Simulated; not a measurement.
# Cu_Ca (−1) in a 54-atom cell of CaO (Fm-3m), part 2 of 2

One charge state (−1) of a substitutional impurity in CaO (Fm-3m), run in a cell of 54 host atoms with 1 Ca taken out and 1 Cu put in.

Plane-wave PAW DFT, r2SCAN; relaxation and single points of a defect supercell at fixed charge in a uniform background.

So far: The starting structure; Relaxation, r2SCAN.

### Step 3. Levels and charges at this geometry

Level of this step: plane-wave PAW DFT, r2SCAN; single point of a charged defect supercell on the structure relaxed with r2SCAN; PAW set soft_1.

The relaxed structure is kept and the sampling changed to a 2×2×2 shifted mesh. This run also reports how far each state near the gap is spread.

The sampling is now a 2×2×2 shifted mesh.

qm1.point/input.yaml

```yaml
crystal:
  checkpoint: "../qm1.relax.run"
  host: checkpoint
total_charge: -1
basis:
  ecutwfc: 500
  xc_grid: 2
hamiltonian:
  xc: r2scan
  pseudopotentials: { kind: paw, paw: { folder: soft_1 } }
kpoints:
  mp_grid: { grid: [2, 2, 2], shift: [0.5, 0.5, 0.5] }
scf:
  occupations: { method: fermi_dirac, width: 0.01 }
  max_iter: 100
output:
  forces: true
  eigenvalues: true
  charged_corrections:
    epsilon: 3.85
    static_epsilon: 16.67
    defect_position: [0.666667, 0.666667, 0.333333]
  eigenstates: { localisation: true }
  populations: true
  band_densities: [{ bands: [v1, v1] }, { bands: [c1, c1] }]
  write_density: true
  write_potential: true
  volumetric_format: npy
checkpoint:
  read: "../qm1.relax.run"
  write: "../qm1.point.run"
  compress: false
  write_wavefunctions: false
  write_every: 100000
```

Started as:

```console
dft run input.yaml --threads 8 --pin off --max-ram 15073MiB --backend cpu --events-out ev --progress --plain --runs-dir out
```

Numbers of over 12 decimals in the logs are rounded to 6 here.

Log:

```text
[...]
Warning: at least one further symmetry operation maps every atom of the structure, as the run holds it, onto an atom to within 3.67e-5 (fractional), and is not used: no operation is sought that the atoms, as the run holds them, miss by more than 2.00e-5, [...]
crystal.checkpoint: the structure is that of <dir>, a `relax` run, at its step 7: its result, under r2scan at a charge of -1 e; 54 atoms read, 0 with a starting moment; crystal.structure_sha256 for this input is
[...]
Crystal: 54 atoms, lattice volume = 744.345 Å³
Basis set: ecut = 500 eV, 18883 PW (Γ), exchange–correlation on 150×150×150 points (8 copies of the dense FFT grid, shifted against one another)
Bands: 275, of which v1, the nominal top of the filled ones, is band 221 counted from 1 (220 counted from 0)
Symmetry: 1 space group operations
[...]
k-points: 4 of 8 (time reversal used)
[...]
Stability of the state it starts from, as read at its close in the unpolarized treatment: not read negative (Ritz values of 1 − χ₀K, real part plus size of imaginary part, from 0.98 to 2.4, by its mixing steps under no symmetry)
[...]
SCF iter   7: F=-69435.041692 eV  HF=-69435.041692 eV  |F-HF|=1.71e-8  |Δ(HF+E_count)|=   6.00e-9  Δρ=2.14e-6  dr2=2.59e-8  dr2_τ=2.80e-9  ethr=1.68e-11  ⟨swp⟩=6.0  Hψ=5838  notcnv=0
SCF 1 converged in 7 iterations: F = -69435.041692 eV  dr2 = 2.59e-8
[...]
SCF converged after 7 iterations
Free energy (F): -69435.041692 eV
[...]
Internal energy: -69435.041692 eV  (E = F + TS)
E sigma→0 (E₀):  -69435.041692 eV
Fermi energy:    10.540859 eV
[...]
--- Forces (eV/Å), atoms counted from 1 ---
  atom   1  Ca     0.00364570     0.00395851     0.00287559
  atom   2  O     -0.00105069    -0.00051735    -0.00016888
  [... 12 atoms left out ...]
  atom  15  Ca     0.00294820     0.00764243     0.00752650
  [... 12 atoms left out ...]
  atom  28  O      0.01713141     0.01748122     0.00971883
  [... 3 atoms left out ...]
  atom  32  O      0.01706920     0.00955583     0.01729085
  [... 1 atom left out ...]
  atom  34  O     -0.01203528    -0.00902715    -0.00921389
  [... 4 atoms left out ...]
  atom  39  Ca     0.00737332     0.00311778     0.00751802
  [... 4 atoms left out ...]
  atom  44  O      0.00921654     0.01755930     0.01743184
  [... 1 atom left out ...]
  atom  46  O     -0.00959712    -0.01102401    -0.00926555
  [... 3 atoms left out ...]
  atom  50  O     -0.00957140    -0.00897444    -0.01177691
  atom  51  Cu    -0.01534992    -0.01436066    -0.01532546
  [... 1 atom left out ...]
  atom  53  Ca     0.00730510     0.00766035     0.00306716
  [... 1 atom left out ...]
  max |Σ_I F_I| component: 4.36e-2 eV/Å
--- Charged-cell corrections in eV (Makov–Payne, q = -1.000 e, ε = 3.850 of the electrons, 16.670 with the ions) ---
[...]
E_corr1          = +0.595995  (monopole, q²α_M/2εL)
  F Makov-Payne    = n/a  (the rows are of the electrons' constant alone; dft place-levels tells what screens the charge)
[...]
--- Band table (eV) ---
[...]
[... further k-points left out ...]
--- Löwdin populations: 54 sites ---
  site symbol       q [e]
     0     Ca      8.3381
     1      O      7.3701
  [... 12 atoms left out ...]
    14     Ca      8.3363
  [... 12 atoms left out ...]
    27      O      7.3215
  [... 3 atoms left out ...]
    31      O      7.3214
  [... 1 atom left out ...]
    33      O      7.3608
  [... 4 atoms left out ...]
    38     Ca      8.3363
  [... 4 atoms left out ...]
    43      O      7.3215
  [... 1 atom left out ...]
    45      O      7.3608
  [... 3 atoms left out ...]
    49      O      7.3608
    50     Cu     18.3800
  [... 1 atom left out ...]
    52     Ca      8.3363
  [... 1 atom left out ...]
  spilling = 0.018053 (of n_electrons = 442.000000)
--- Band densities, each state counted as filled ---
  window                                       electrons  max residual (eV)  cut levels
  bands: [v1, v1]                               2.000000             1.0e-9           1
  bands: [c1, c1]                               2.000000             1.3e-5           0
```

The job ended after 58 s (8 threads of Arm Neoverse V2, shared host; peak memory 4.9 GiB; 7.5 min of CPU time).

The column dr2 measures how far the density is from self-consistency, as an energy; F and HF (Harris–Foulkes) agree once it is small.

Under r2SCAN at a 2×2×2 shifted mesh the largest force component on this structure is 0.02 eV/Å.

From eigenstates.tsv, first k-point; energies on the run's zero. The participation number counts the atoms that a state is spread over, of 54; bands count from 0.

| spin | band | energy (eV) | occupation | participation | largest share on | share |
| --- | --- | --- | --- | --- | --- | --- |
| both | 215 | 7.267 | 2.00 | 21.2 | O46 | 0.11 |
| both | 216 | 8.500 | 2.00 | 1.3 | Cu51 | 0.86 |
| both | 217 | 8.616 | 2.00 | 1.3 | Cu51 | 0.87 |
| both | 218 | 8.616 | 2.00 | 1.3 | Cu51 | 0.87 |
| both | 219 | 9.172 | 2.00 | 1.6 | Cu51 | 0.79 |
| both | 220 | 9.173 | 2.00 | 1.6 | Cu51 | 0.79 |
| both | 221 | 12.107 | 0.00 | 44.3 | Ca25 | 0.04 |
| both | 222 | 12.135 | 0.00 | 43.1 | Ca31 | 0.03 |
| both | 223 | 12.135 | 0.00 | 43.1 | Ca27 | 0.03 |
| both | 224 | 12.442 | 0.00 | 10.9 | Cu51 | 0.26 |
| both | 225 | 12.615 | 0.00 | 43.0 | Ca7 | 0.04 |

Under r2SCAN at the first k-point of a 2×2×2 shifted mesh, the highest filled state is spread over 2 of 54 atoms, and the lowest empty one, 2.93 eV above it, is spread over 44 of 54 atoms.

Löwdin populations of the atoms near the centre, and their excess over far atoms of the same element, which can also hold differences between inequivalent host sites (the log counts sites from 0):

| atom | distance from the centre (Å) | electrons | excess |
| --- | --- | --- | --- |
| Cu51 | 0.59 | 18.380 | - |
| O32 | 2.42 | 7.321 | -0.049 |
| O28 | 2.43 | 7.322 | -0.049 |
| O44 | 2.43 | 7.322 | -0.049 |
| O34 | 2.55 | 7.361 | -0.010 |
| O50 | 2.55 | 7.361 | -0.010 |
| O46 | 2.56 | 7.361 | -0.010 |
| Ca39 | 3.32 | 8.336 | -0.002 |

Smooth density of the highest filled band in the ac plane at fractional y = 0.667, through the centre, with atoms of Ca and Cu within 0.45 Å of it.

Values in Å⁻³, 13 rows by 16 columns, each cell a mean:
```
0.0 0.0 0.0 0.0 0.0 0.0 0.0 0.0 0.0 0.0 0.0 0.0 0.0 0.0 0.0 0.0
0.0 0.0 0.0 0.0 0.0 0.0 0.0 0.0 0.0 0.0 0.0 0.0 0.0 0.0 0.0 0.0
0.0 0.0 0.0 0.0 0.0 0.0 0.0 0.0 0.0 0.0 0.0 0.0 0.0 0.0 0.0 0.0
0.0 0.0 0.0 0.0 0.0 0.0 0.0 0.0 0.0 0.0 0.0 0.0 0.0 0.0 0.0 0.0
0.0 0.0 0.0 0.0 0.0 0.0 0.0 0.0 0.0 0.0 0.0 0.0 0.0 0.0 0.0 0.0
0.0 0.0 0.0 0.0 0.0 0.0 0.0 0.0 0.0 0.0 0.0 0.0 0.0 0.0 0.0 0.0
0.0 0.0 0.0 0.0 0.0 0.0 0.0 0.0 0.0 0.0 0.0 0.0 0.0 0.0 0.0 0.0
0.0 0.0 0.0 0.0 0.0 0.0 0.0 0.0 0.0 0.1 0.0 0.0 0.0 0.0 0.0 0.0
0.0 0.0 0.0 0.0 0.0 0.0 0.0 0.0 0.0 0.7 1.1 0.0 0.0 0.0 0.0 0.0
0.0 0.0 0.0 0.0 0.0 0.0 0.0 0.0 0.0 0.2 1.3 0.3 0.0 0.0 0.0 0.0
0.0 0.0 0.0 0.0 0.0 0.0 0.0 0.0 0.0 0.0 0.0 0.0 0.0 0.0 0.0 0.0
0.0 0.0 0.0 0.0 0.0 0.0 0.0 0.0 0.0 0.0 0.0 0.0 0.0 0.0 0.0 0.0
0.0 0.0 0.0 0.0 0.0 0.0 0.0 0.0 0.0 0.0 0.0 0.0 0.0 0.0 0.0 0.0
```
Columns run along a (10.2 Å), rows up along c (10.2 Å). Atoms in or near the plane, at fractional coordinates: Ca at (0.00, 0.01), Ca at (0.99, 0.33), Ca at (0.00, 0.67), Ca at (0.33, 0.00), Ca at (0.33, 0.33), Ca at (0.34, 0.66), Ca at (0.67, 0.00), Cu at (0.64, 0.31), Ca at (0.67, 0.66).

Smooth density of the lowest empty band in the ac plane at fractional y = 0.667, through the centre, with atoms of Ca and Cu within 0.45 Å of it.

Values in units of 1e-2 Å⁻³, 13 rows by 16 columns, each cell a mean:
```
0.9 0.6 0.3 0.3 0.7 1.0 0.9 0.5 0.3 0.4 0.7 0.9 0.5 0.2 0.3 0.6
0.4 0.3 0.2 0.3 0.3 0.4 0.4 0.3 0.3 0.3 0.2 0.4 0.4 0.2 0.2 0.3
0.3 0.3 0.2 0.2 0.4 0.3 0.2 0.2 0.3 0.4 0.3 0.2 0.3 0.3 0.3 0.4
0.9 0.5 0.3 0.4 0.7 0.8 0.4 0.2 0.2 0.6 0.8 0.5 0.3 0.3 0.6 1.0
1.1 0.8 0.3 0.3 0.6 0.9 0.8 0.4 0.3 0.6 0.8 0.9 0.5 0.3 0.4 1.0
0.6 0.6 0.3 0.2 0.2 0.5 0.5 0.3 0.2 0.2 0.3 0.6 0.4 0.2 0.2 0.4
0.3 0.3 0.3 0.3 0.2 0.3 0.3 0.2 0.1 0.1 0.1 0.1 0.3 0.3 0.2 0.3
0.6 0.3 0.3 0.4 0.7 0.7 0.4 0.2 0.1 0.1 0.1 0.0 0.1 0.3 0.6 0.7
0.9 0.4 0.2 0.3 0.7 0.9 0.7 0.2 0.1 0.7 1.5 0.3 0.0 0.1 0.3 0.8
0.7 0.6 0.3 0.3 0.4 0.7 0.7 0.4 0.2 0.2 1.3 0.2 0.1 0.1 0.2 0.5
0.3 0.2 0.3 0.3 0.3 0.3 0.3 0.3 0.3 0.2 0.1 0.1 0.1 0.1 0.2 0.3
0.4 0.2 0.2 0.4 0.6 0.5 0.3 0.2 0.3 0.5 0.4 0.2 0.2 0.2 0.3 0.6
0.8 0.5 0.3 0.4 1.0 1.1 0.8 0.3 0.3 0.7 0.9 0.8 0.4 0.3 0.5 0.8
```
Columns run along a (10.2 Å), rows up along c (10.2 Å). Atoms in or near the plane, at fractional coordinates: Ca at (0.00, 0.01), Ca at (0.99, 0.33), Ca at (0.00, 0.67), Ca at (0.33, 0.00), Ca at (0.33, 0.33), Ca at (0.34, 0.66), Ca at (0.67, 0.00), Cu at (0.64, 0.31), Ca at (0.67, 0.66).

Valence density in the ac plane at fractional y = 0.667, through the centre, with atoms of Ca and Cu within 0.45 Å of it. It is the smooth field of the valence electrons, not physical close to the nuclei.

Ten steps, logarithmic in the rise over the least value, from '_' (0 e/Å³) to '@' (38 e/Å³), each cell a mean:
```
++++--..______..--++++++--________::==++++==::________::==
----::..________..::====::__________..--==--::__________..
__..________________......______________....______________
__________________________________________________________
__________________________________________________________
..____________..::::..____________..::..____________..::::
==::__________::==++==::________..--====--..________::==++
**++::________::++**++==::______..==++**++--..______::==++
++++==..______..--++++++--..______::==++++==::________::==
--==--..________..::====--..________::--==--::__________::
__....______________......______________......____________
__________________________________________________________
__________________________________________________________
..____________..::::..______________________________..::::
==::________..--==++==::______..::--::..____________--==++
**==::________::++**++==..____..--####++..__________::==**
++++--..______..--++++++--______--##@@%%==..________..--++
--==::..________..::====::______..==####++::____________::
......______________......________..::----..______________
__________________________________________________________
__________________________________________________________
..____________..::::..__________..::::::____________..----
==--________..--==++==::________..--++++--..________::==++
**++::________::++**++==..______..--++**++--..______::==**
```
Columns run along a (10.2 Å), rows up along c (10.2 Å). Atoms in or near the plane, at fractional coordinates: Ca at (0.00, 0.01), Ca at (0.99, 0.33), Ca at (0.00, 0.67), Ca at (0.33, 0.00), Ca at (0.33, 0.33), Ca at (0.34, 0.66), Ca at (0.67, 0.00), Cu at (0.64, 0.31), Ca at (0.67, 0.66).

From the caveats of place-levels on the r2SCAN run of this state at a 2×2×2 shifted mesh, each cut to its opening words:

- charge −1: its alignment with the host at atomic sites is doubtful: the cell is too small to show whether the defect's potential has decayed: take a larger one

### Step 4. Summary of results

| Item | Value |
| --- | --- |
| charge | −1 |
| total moment | none, the run has no spin polarisation |
| energy gained in the first finished relaxation of this state as set up | 1.09 eV, from the randomly displaced start |
| largest displacement from the ideal sites | 0.59 Å |
| neighbours of Cu51 | O 2.14, O 2.14, O 2.14, Ca 2.92, Ca 2.93, Ca 2.93, O 2.94, O 2.94, O 2.94 Å |
| correction by place-levels, image charge and alignment (r2SCAN) | 0.20 eV |
| move of Cu51 off its site | 0.59 Å |
| highest filled state at the first k-point | spread over 2 of 54 atoms |
| lowest empty state at the first k-point | 2.93 eV above it, spread over 44 of 54 atoms |

**Reading.** At charge −1 the cell relaxes by 1.09 eV from its start (a figure that depends in part on that start) in its first finished relaxation; after the last one (r2SCAN) atoms stand up to 0.59 Å from the ideal sites; at the first k-point the highest filled state is spread over 2 of 54 atoms and the lowest empty one lies 2.93 eV above it. place-levels (r2SCAN) holds charge −1 at 0 μB, and puts (0/−1) at 1.77 eV above the valence top, with a gap of 4.20 eV. The energy fell by 1.090 eV from the randomly displaced start; against the sites as typed, Cu51 ends farthest off, by 0.59 Å, once the mean shift is taken out. Against a neutral run at the same places, place-levels reads the difference in charge as narrow (1.27 Å where it is widest against the cell, wide from 1.44 Å); the carrier so read can be that of either run. What this leaves open: r2SCAN makes the gap too small and tends to spread out bound carriers.

[Logs are printed without paths, hosts, clocks, repeated set-up lines and the standing remarks that a program may print on its own settings, such as how far it seeks lower states.]

[Hosts, paths, dates, database ids (printed as entryN), source tags and the programs' standing remarks are cut or masked in the printed files.]

[A defect's name tells the site on which it was built; relaxed atoms can leave that site.]

[For some hosts the program warned that the k-mesh of the response run may be too coarse for force constants and the static dielectric constant; such warnings are not shown here.]
